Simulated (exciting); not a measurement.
# Electron–core-hole interaction in the C K spectrum of Li2CO3

Aim: the C K absorption edge of Li2CO3 with the electron–hole interaction treated explicitly, and what each term of the kernel does.

Method: X-ray absorption, core-level Bethe-Salpeter equation, exchange and statically screened direct term, Tamm-Dancoff, all-electron LAPW+lo LDA, in exciting sodium.

This is a report of a sequence of runs, with most program output left out.

## 1. The starting structure

Symmetry: P6_3/mcm, No. 193, hexagonal system. The conventional cell has a = 4.457 Å, b = 4.457 Å, c = 5.125 Å, α = 90.00°, β = 90.00°, γ = 120.00°. O has 1 C at 1.30 Å and 4 Li at 2.04 Å nearest. Nearest to C lie 3 O at 1.30 Å. Nearest to Li lie 6 O at 2.04 Å. Farther neighbours and most contacts between anions are not listed.

Structure file:

```xyz
12
Lattice="4.4568 0.0000 0.0000 -2.2284 3.8597 0.0000 0.0000 0.0000 5.1254" Properties=species:S:1:pos:R:3 pbc="T T T"
O    -1.5797    2.7361    3.8441
O     1.5797    2.7361    1.2813
O     3.1594    0.0000    3.8441
O    -0.6487    1.1236    1.2813
O     0.6487    1.1236    3.8441
O     1.2974    0.0000    1.2813
C     0.0000    0.0000    3.8441
C     0.0000    0.0000    1.2813
Li    0.0000    2.5731    2.5627
Li    2.2284    1.2866    0.0000
Li    2.2284    1.2866    2.5627
Li    0.0000    2.5731    0.0000
```

Differences between curves are given as r.m.s. difference over r.m.s. height.

## 2. Ground state

The species files are the program's own, with muffin-tin radii set in the input.

input.xml

```
<input>
  <title>Li2CO3</title>
  <structure speciespath="." autormt="false" epslat="1.0e-5">
    <crystal>
      <basevect>8.4221297381 0.0000000000 0.0000000000</basevect>
      <basevect>-4.2110648690 7.2937783071 0.0000000000</basevect>
      <basevect>0.0000000000 0.0000000000 9.6856022774</basevect>
    </crystal>
    <species speciesfile="O.xml" rmt="1.189">
      <atom coord="0.0000000000 0.7089000000 0.7500000000"/>
      <atom coord="0.7089000000 0.7089000000 0.2500000000"/>
      <atom coord="0.7089000000 0.0000000000 0.7500000000"/>
      <atom coord="0.0000000000 0.2911000000 0.2500000000"/>
      <atom coord="0.2911000000 0.2911000000 0.7500000000"/>
      <atom coord="0.2911000000 0.0000000000 0.2500000000"/>
    </species>
    <species speciesfile="C.xml" rmt="1.189">
      <atom coord="0.0000000000 0.0000000000 0.7500000000"/>
      <atom coord="0.0000000000 0.0000000000 0.2500000000"/>
    </species>
    <species speciesfile="Li.xml" rmt="1.724">
      <atom coord="0.3333333333 0.6666666667 0.5000000000"/>
      <atom coord="0.6666666667 0.3333333333 0.0000000000"/>
      <atom coord="0.6666666667 0.3333333333 0.5000000000"/>
      <atom coord="0.3333333333 0.6666666667 0.0000000000"/>
    </species>
  </structure>
  <groundstate do="fromscratch" xctype="LDA_PW" ngridk="4 4 3" rgkmax="6.5" gmaxvr="15" nempty="8" swidth="0.001" maxscl="100" epsengy="1e-5"/>
</input>
```

On the command line:

```bash
OMP_NUM_THREADS=1 mpirun -n 2 exciting
```

Wall time 8 min (2 MPI ranks of Arm Neoverse V2, shared host).

The mesh shows a gap of 3.59 eV. Core levels (Dirac, from the valence top):

| atom | level | energy (eV) |
| --- | --- | --- |
| O | 1s1/2 | -500.7 |
| C | 1s1/2 | -264.8 |

## 3. A richer basis for the empty states

Each species file gets more local orbitals, built from u and its energy derivative at 0.15 Ha and u at 0.9 Ha.

input.xml is that of step 2.

SPECIES.xml, added lines

```
<lo l="L">  <!-- L = 0, 1, 2 -->
  <wf matchingOrder="0" trialEnergy="0.1500" searchE="false"/>
  <wf matchingOrder="1" trialEnergy="0.1500" searchE="false"/>
  <wf matchingOrder="0" trialEnergy="0.9000" searchE="false"/>
</lo>
```

On the command line:

```bash
OMP_NUM_THREADS=1 mpirun -n 2 exciting
```

The job ended after 8.3 min (2 MPI ranks).

Against the first ground state the total energy moves by -5 meV an atom and the gap by 0.00 eV.

## 4. Screening, kernels and BSE for C atom 7

The absorber has 3 O at 1.30 Å (trigonal planar, site symmetry -62m).

input.xml, as its differences from that of step 3:

```diff
@@ -27,3 +27,20 @@
   </structure>
-  <groundstate do="fromscratch" xctype="LDA_PW" ngridk="4 4 3" rgkmax="6.5" gmaxvr="15" nempty="8" swidth="0.001" maxscl="100" epsengy="1e-5"/>
+  <groundstate do="skip" xctype="LDA_PW" ngridk="4 4 3" rgkmax="6.5" gmaxvr="15" nempty="8" swidth="0.001" maxscl="100" epsengy="1e-5"/>
+  <xs xstype="BSE" ngridk="3 3 3" ngridq="3 3 3" vkloff="0.097 0.273 0.493" rgkmax="6.5" nempty="35" gqmax="3" lmaxapwwf="5" lmaxemat="2" broad="0.01654" tevout="true">
+    <energywindow intv="9.422 11.039" points="439"/>
+    <screening screentype="full" nempty="59"/>
+    <BSE xas="true" xasspecies="2" xasatom="1" xasedge="K" bsetype="singlet" nstlxas="1 31"/>
+    <qpointset>
+      <qpoint>0 0 0</qpoint>
+    </qpointset>
+    <plan>
+      <doonly task="xsgeneigvec"/>
+      <doonly task="writepmatxs"/>
+      <doonly task="scrgeneigvec"/>
+      <doonly task="scrwritepmat"/>
+      <doonly task="screen"/>
+      <doonly task="scrcoulint"/>
+      <doonly task="exccoulint"/>
+    </plan>
+  </xs>
 </input>
```

input.xml for the last start (plan only)

```
  <plan>
    <doonly task="bse"/>
  </plan>
```

On the command line:

```bash
OMP_NUM_THREADS=1 mpirun -n 2 exciting
OMP_NUM_THREADS=2 exciting
```

The job ended after 26 min (2 MPI ranks).

Wall time by task: xsgeneigvec 2.1 min, writepmatxs 11 s, scrgeneigvec 2.2 min, scrwritepmat 14 s, screen 5.3 min, scrcoulint 7.8 min, exccoulint 7.8 min, bse 5.5 s.

The C K spectrum of C atom 7 (energy from the Kohn–Sham onset, core level to the lowest empty state found on the meshes used, 268.38 eV; the ground-state mesh sets it, and the shifted mesh has its lowest transition 0.22 eV above it; Im ε scaled to the maximum of the singlet run; cut below the end of the band set):

| E (eV) | isotropic | ε ⊥ c | ε ∥ c |
| --- | --- | --- | --- |
| -8.5 | 0.02 | 0.00 | 0.05 |
| -8.0 | 0.03 | 0.00 | 0.07 |
| -7.5 | 0.04 | 0.00 | 0.11 |
| -7.0 | 0.06 | 0.00 | 0.18 |
| -6.5 | 0.12 | 0.01 | 0.35 |
| -6.0 | 0.29 | 0.01 | 0.87 |
| -5.5 | 0.78 | 0.01 | 2.34 |
| -5.0 | 0.50 | 0.01 | 1.50 |
| -4.5 | 0.18 | 0.01 | 0.53 |
| -4.0 | 0.09 | 0.01 | 0.25 |
| -3.5 | 0.05 | 0.01 | 0.14 |
| -3.0 | 0.04 | 0.01 | 0.09 |
| -2.5 | 0.03 | 0.01 | 0.07 |
| -2.0 | 0.03 | 0.02 | 0.05 |
| -1.5 | 0.03 | 0.02 | 0.05 |
| -1.0 | 0.04 | 0.03 | 0.06 |
| -0.5 | 0.05 | 0.03 | 0.08 |
| 0.0 | 0.05 | 0.04 | 0.06 |
| 0.5 | 0.06 | 0.06 | 0.06 |
| 1.0 | 0.07 | 0.08 | 0.06 |
| 1.5 | 0.09 | 0.13 | 0.03 |
| 2.0 | 0.16 | 0.23 | 0.03 |
| 2.5 | 0.37 | 0.54 | 0.04 |
| 3.0 | 0.80 | 1.17 | 0.06 |
| 3.5 | 0.94 | 1.38 | 0.04 |
| 4.0 | 0.72 | 1.07 | 0.03 |
| 4.5 | 0.32 | 0.45 | 0.04 |
| 5.0 | 0.24 | 0.33 | 0.07 |
| 5.5 | 0.21 | 0.29 | 0.06 |
| 6.0 | 0.19 | 0.26 | 0.05 |
| 6.5 | 0.15 | 0.21 | 0.04 |
| 7.0 | 0.13 | 0.18 | 0.03 |
| 7.5 | 0.11 | 0.15 | 0.03 |
| 8.0 | 0.11 | 0.14 | 0.04 |
| 8.5 | 0.12 | 0.15 | 0.04 |
| 9.0 | 0.11 | 0.14 | 0.04 |
| 9.5 | 0.10 | 0.14 | 0.04 |
| 10.0 | 0.08 | 0.10 | 0.06 |
| 10.5 | 0.07 | 0.07 | 0.06 |
| 11.0 | 0.06 | 0.06 | 0.05 |
| 11.5 | 0.05 | 0.06 | 0.05 |
| 12.0 | 0.06 | 0.07 | 0.04 |
| 12.5 | 0.05 | 0.06 | 0.03 |
| 13.0 | 0.04 | 0.05 | 0.03 |
| 13.5 | 0.04 | 0.04 | 0.04 |
| 14.0 | 0.04 | 0.03 | 0.05 |
| 14.5 | 0.04 | 0.03 | 0.05 |
| 15.0 | 0.04 | 0.03 | 0.08 |
| 15.5 | 0.05 | 0.03 | 0.09 |

Maxima (height): -5.4 eV (0.85) and 3.6 eV (1.00).

The Hamiltonian has 1674 rows. The lowest groups of eigenvalues and the brightest ones, on the scale above (the program counts from the shifted mesh's onset, 0.22 eV higher). Core spinors bring spin-forbidden partners, so dark means forbidden by spin or by symmetry, and the shifted mesh splits states that symmetry would keep together:

```csv
energy (eV),states within 10 meV,relative strength
-5.740,1,dark
-5.374,1,1.00
-0.784,2,0.0019
-0.738,2,dark
-0.656,2,0.0017
-0.625,2,8.7e-4
2.928,1,0.18
2.977,1,0.30
3.064,1,0.13
3.726,1,0.48
3.741,1,0.44
5.020,1,0.037
```

## 5. Independent particles

input.xml, as its differences from that of step 4:

```diff
@@ -31,3 +31,3 @@
     <screening screentype="full" nempty="59"/>
-    <BSE xas="true" xasspecies="2" xasatom="1" xasedge="K" bsetype="singlet" nstlxas="1 31"/>
+    <BSE xas="true" xasspecies="2" xasatom="1" xasedge="K" bsetype="IP" nstlxas="1 31"/>
     <qpointset>
@@ -36,9 +36,3 @@
     <plan>
-      <doonly task="xsgeneigvec"/>
-      <doonly task="writepmatxs"/>
-      <doonly task="scrgeneigvec"/>
-      <doonly task="scrwritepmat"/>
-      <doonly task="screen"/>
-      <doonly task="scrcoulint"/>
-      <doonly task="exccoulint"/>
+      <doonly task="bse"/>
     </plan>
```

On the command line:

```bash
OMP_NUM_THREADS=2 exciting
```

Run time: 1.5 s. Hardware: 2 threads.

Maxima (height): 0.6 eV (0.28), 1.2 eV (0.32), 2.4 eV (0.31), 12.7 eV (0.50) and 14.3 eV (0.45); 2 lower ones aren't listed. The spectrum differs from the singlet run by 104 % r.m.s. The highest maximum lies at 12.7 eV (0.50), against 3.6 eV (1.00).

## 6. Exchange alone

input.xml, as its differences from that of step 5:

```diff
@@ -31,3 +31,3 @@
     <screening screentype="full" nempty="59"/>
-    <BSE xas="true" xasspecies="2" xasatom="1" xasedge="K" bsetype="IP" nstlxas="1 31"/>
+    <BSE xas="true" xasspecies="2" xasatom="1" xasedge="K" bsetype="RPA" nstlxas="1 31"/>
     <qpointset>
```

On the command line:

```bash
OMP_NUM_THREADS=2 exciting
```

Run time: 6 s. Hardware: 2 threads.

Maxima (height): 1.3 eV (0.29), 2.6 eV (0.35), 9.9 eV (0.24), 12.8 eV (0.48) and 14.5 eV (0.51); 1 lower ones aren't listed. Against the independent-particle run the r.m.s. difference is 16 %. The highest maximum lies at 14.5 eV (0.51), against 12.7 eV (0.50).

## 7. Ground state with other settings

In this try the input is made faulty on purpose, to show what that does.

input.xml, as its differences from that of step 6:

```diff
@@ -27,14 +27,3 @@
   </structure>
-  <groundstate do="skip" xctype="LDA_PW" ngridk="4 4 3" rgkmax="6.5" gmaxvr="15" nempty="8" swidth="0.001" maxscl="100" epsengy="1e-5"/>
-  <xs xstype="BSE" ngridk="3 3 3" ngridq="3 3 3" vkloff="0.097 0.273 0.493" rgkmax="6.5" nempty="35" gqmax="3" lmaxapwwf="5" lmaxemat="2" broad="0.01654" tevout="true">
-    <energywindow intv="9.422 11.039" points="439"/>
-    <screening screentype="full" nempty="59"/>
-    <BSE xas="true" xasspecies="2" xasatom="1" xasedge="K" bsetype="RPA" nstlxas="1 31"/>
-    <qpointset>
-      <qpoint>0 0 0</qpoint>
-    </qpointset>
-    <plan>
-      <doonly task="bse"/>
-    </plan>
-  </xs>
+  <groundstate do="fromscratch" xctype="LDA_PW" ngridk="4 4 3" rgkmax="4.5" gmaxvr="14" nempty="8" swidth="0.001" maxscl="100" epsengy="1e-5"/>
 </input>
```

SPECIES.xml, added lines is that of step 3.

On the command line:

```bash
OMP_NUM_THREADS=1 mpirun -n 2 exciting
```

Elapsed: 69 s, on 2 MPI ranks.

Against the second ground state the total energy moves by 1195 meV an atom and the gap by 0.02 eV.

## 8. Another input

input.xml, as its differences from that of step 7:

```diff
@@ -27,3 +27,20 @@
   </structure>
-  <groundstate do="fromscratch" xctype="LDA_PW" ngridk="4 4 3" rgkmax="4.5" gmaxvr="14" nempty="8" swidth="0.001" maxscl="100" epsengy="1e-5"/>
+  <groundstate do="skip" xctype="LDA_PW" ngridk="4 4 3" rgkmax="4.5" gmaxvr="14" nempty="8" swidth="0.001" maxscl="100" epsengy="1e-5"/>
+  <xs xstype="BSE" ngridk="3 3 3" ngridq="3 3 3" vkloff="0.097 0.273 0.493" rgkmax="4.5" nempty="35" gqmax="3" lmaxapwwf="5" lmaxemat="2" broad="0.01654" tevout="true">
+    <energywindow intv="9.441 11.058" points="439"/>
+    <screening screentype="full" nempty="59"/>
+    <BSE xas="true" xasspecies="2" xasatom="1" xasedge="K" bsetype="singlet" nstlxas="1 31"/>
+    <qpointset>
+      <qpoint>0 0 0</qpoint>
+    </qpointset>
+    <plan>
+      <doonly task="xsgeneigvec"/>
+      <doonly task="writepmatxs"/>
+      <doonly task="scrgeneigvec"/>
+      <doonly task="scrwritepmat"/>
+      <doonly task="screen"/>
+      <doonly task="scrcoulint"/>
+      <doonly task="exccoulint"/>
+    </plan>
+  </xs>
 </input>
```

On the command line:

```bash
OMP_NUM_THREADS=1 mpirun -n 2 exciting
```

The job ended after 9.3 min (2 MPI ranks).

The run was cut off at its time limit.

What this input changed: basis cutoff rgkmax from 6.5 to 4.5.

## 9. From independent particles to the full kernel

```csv
level,curve passes 0.15 (eV),highest maximum (eV),its height
IP,0.0,12.7,0.50
RPA,0.3,14.5,0.51
singlet,-6.3,3.6,1.00
```

| E (eV) | IP | RPA | singlet |
| --- | --- | --- | --- |
| -8.0 | 0.00 | 0.00 | 0.03 |
| -7.0 | 0.00 | 0.00 | 0.06 |
| -6.0 | 0.00 | 0.00 | 0.29 |
| -5.0 | 0.01 | 0.00 | 0.50 |
| -4.0 | 0.01 | 0.01 | 0.09 |
| -3.0 | 0.01 | 0.01 | 0.04 |
| -2.0 | 0.02 | 0.01 | 0.03 |
| -1.0 | 0.03 | 0.03 | 0.04 |
| 0.0 | 0.14 | 0.10 | 0.05 |
| 1.0 | 0.29 | 0.23 | 0.07 |
| 2.0 | 0.22 | 0.21 | 0.16 |
| 3.0 | 0.15 | 0.22 | 0.80 |
| 4.0 | 0.07 | 0.08 | 0.72 |
| 5.0 | 0.04 | 0.05 | 0.24 |
| 6.0 | 0.06 | 0.06 | 0.19 |
| 7.0 | 0.12 | 0.11 | 0.13 |
| 8.0 | 0.15 | 0.14 | 0.11 |
| 9.0 | 0.23 | 0.19 | 0.11 |
| 10.0 | 0.26 | 0.23 | 0.08 |
| 11.0 | 0.22 | 0.20 | 0.06 |
| 12.0 | 0.36 | 0.30 | 0.06 |
| 13.0 | 0.44 | 0.45 | 0.04 |
| 14.0 | 0.41 | 0.41 | 0.04 |
| 15.0 | 0.30 | 0.39 | 0.04 |

## 10. Summary of results

```
absorber and edge   : C K, atom 7
surroundings        : 3 O at 1.30 Å (trigonal planar, site symmetry -62m)
first bright state  : -5.37 eV from the Kohn–Sham onset, on this mesh
highest maximum     : 3.6 eV
cost of the BSE run : 26 min on 2 MPI ranks of Arm Neoverse V2, shared host; the last task ran on as many threads
```

In words: Is a core exciton bound? Yes on this mesh: the first bright state (over 5 % of the brightest) lies at -5.37 eV from the Kohn–Sham onset and at -5.59 eV from the lowest bare transition of its own mesh; weaker or dark states reach down to -5.74 eV. Exchange alone changes the independent-particle spectrum by 16 % r.m.s. With 27 k points the binding energies are rough, and fine structure above the first lines is partly noise of the mesh. Exchange and the short-range direct term aren't converged in the kernel cutoff. The zero comes from the unshifted 4×4×3 ground-state mesh; it is exact only where the band minimum lies on that mesh. The Kohn–Sham onset, 268 eV, is no photon energy (tabulated edge of the element: 284.2 eV): the scale needs a rigid shift. No quasiparticle correction widens the gap or stretches the bands. Vibrations and energy-dependent lifetimes are left out. The structure is a published determination, not relaxed.

[Logs are printed without paths, hosts, clocks, repeated set-up lines and the standing remarks that a program may print on its own settings, such as how far it seeks lower states.]

[Hosts, paths, dates, database ids (printed as entryN), source tags and the programs' standing remarks are cut or masked in the printed files.]
